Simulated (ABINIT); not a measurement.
Planning a run of ABINIT 10.8.3 on PbS (R3m). The input:

```
acell 3*1.0 Angstrom
rprim 
  2.112661705785 1.219745804520 3.451916251808
  -2.112661705785 1.219745804520 3.451916251808
  0.000000000000 -2.439491609106 3.451916251784
ntypat 2
znucl 82 16
natom 2
typat 1 2
xred 
  0.980565780000 0.980565780000 0.980565780000
  0.475035550000 0.475035550000 0.475035550000
pp_dirpath "pseudos"
pseudos "Pb.upf, S.upf"
ecut 24
ngkpt 4 4 4
nshiftk 1
shiftk 0 0 0
kptopt 1
chksymbreak 0
istwfk *1
occopt 1
irdwfk 1
optdriver 3
nband 113
ecuteps 5
inclvkb 2
awtr 1
symchi 1
gwcalctyp 1
nfreqre 0
nfreqim 2
gwrpacorr 1
indata_prefix "in"
outdata_prefix "out"
tmpdata_prefix "tmp"
```

```sh
OMP_NUM_THREADS=1 mpirun -n 4 abinit run.abi > log
```

Q: How long will it take on 4 MPI ranks of Arm Neoverse V1, shared host, and how much memory?

It took 43 s; on shared hardware allow 21 s to 86 s. Peak host memory was 0.79 GiB.

[Paths, hosts, dates, memory and timing lines, banners, echoed tables and standing remarks are left out of the program output.]

[Logs are printed without paths, hosts, clocks, repeated set-up lines and the standing remarks that a program may print on its own settings, such as how far it seeks lower states.]

[Runs of the session that timed out or met a known fault of the program may be left out.]

[Hosts, paths, dates, database ids (printed as entryN), source tags and the programs' standing remarks are cut or masked in the printed files.]

[G0W0 gaps are taken among the corrected bands and points alone; a level outside them can change the order at an edge.]

[Where the unnamed code stands beside ABINIT at settings called matched, ABINIT's density can come from a denser mesh and the files from another edition; pairs whose starting gaps differed by over 0.03 eV were left out, so agreement reads better than it is.]
